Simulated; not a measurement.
Entries from a set of simulations; values are calculated unless marked as measured.

## Convergence of a linear-scaling basis for void in ZrH (64 atoms)

The cell holds 64 atoms: 32 Zr and 32 H. Its edges and angles: a = 9.728 Å, b = 9.728 Å, c = 9.896 Å, α = 90.0°, β = 90.0°, γ = 90.0°. It derives from ZrH (P4_2/mmc, COD entry), repeated 3×3×2. P4_2/mmc (COD entry) ZrH (cell 3.243, 3.243, 4.948, 90, 90, 90), 3 x 3 x 2 conventional cells, the 4 Zr, 4 H nearest the centre removed; not relaxed, displaced by a Gaussian of 0.02 A. Nearest the centre at fractional (0.547, 0.545, 0.519): H55 at 2.77 Å, H41 at 2.79 Å, Zr62 at 3.03 Å, Zr37 at 3.11 Å, H39 at 3.15 Å, H35 at 3.23 Å, Zr34 at 3.44 Å, Zr43 at 3.47 Å.

- method: Kohn-Sham DFT, PBE, PAW (set soft_2), plane waves (and 3 further levels or steps)
- program: unnamed code
- settings of one run: cutoff 420 eV, 2×2×2 k-mesh, Gaussian occupations, smearing width 0.05 eV, threads 4, repeats 1×1×1, PAW set soft 2
- cost: 10 runs, 19 min in all on 4 threads of Arm Neoverse V1, shared host (the runs of this entry)
- notes: The geometry was built by rule, was displaced at random and isn’t relaxed at this level: its force components are 0.32 eV/Å r.m.s. The main run has no spin polarisation, so any moments at edges, vacancies or dangling bonds can’t form in it.
- free energy per atom: -2100.1090 eV/atom
- density: 5.233 g/cm³
- pressure: -1.432 GPa
- r.m.s. force component: 0.3191 eV/Å
- wall time of the 9 DFT runs: 19 min

Against plane waves at 750 eV, the forces differ by 0.51 meV/Å (0.16 %) with support functions medium, and by 0.067 meV/Å in the closest run (support functions high). Support functions medium, radius 3.61 Å takes 66 % of the reference's time (whose cutoff is raised) (on a shared host, so roughly) and keeps forces within 0.23 %.

[Hosts, paths, dates, database ids (printed as entryN), source tags and the programs' standing remarks are cut or masked in the printed files.]
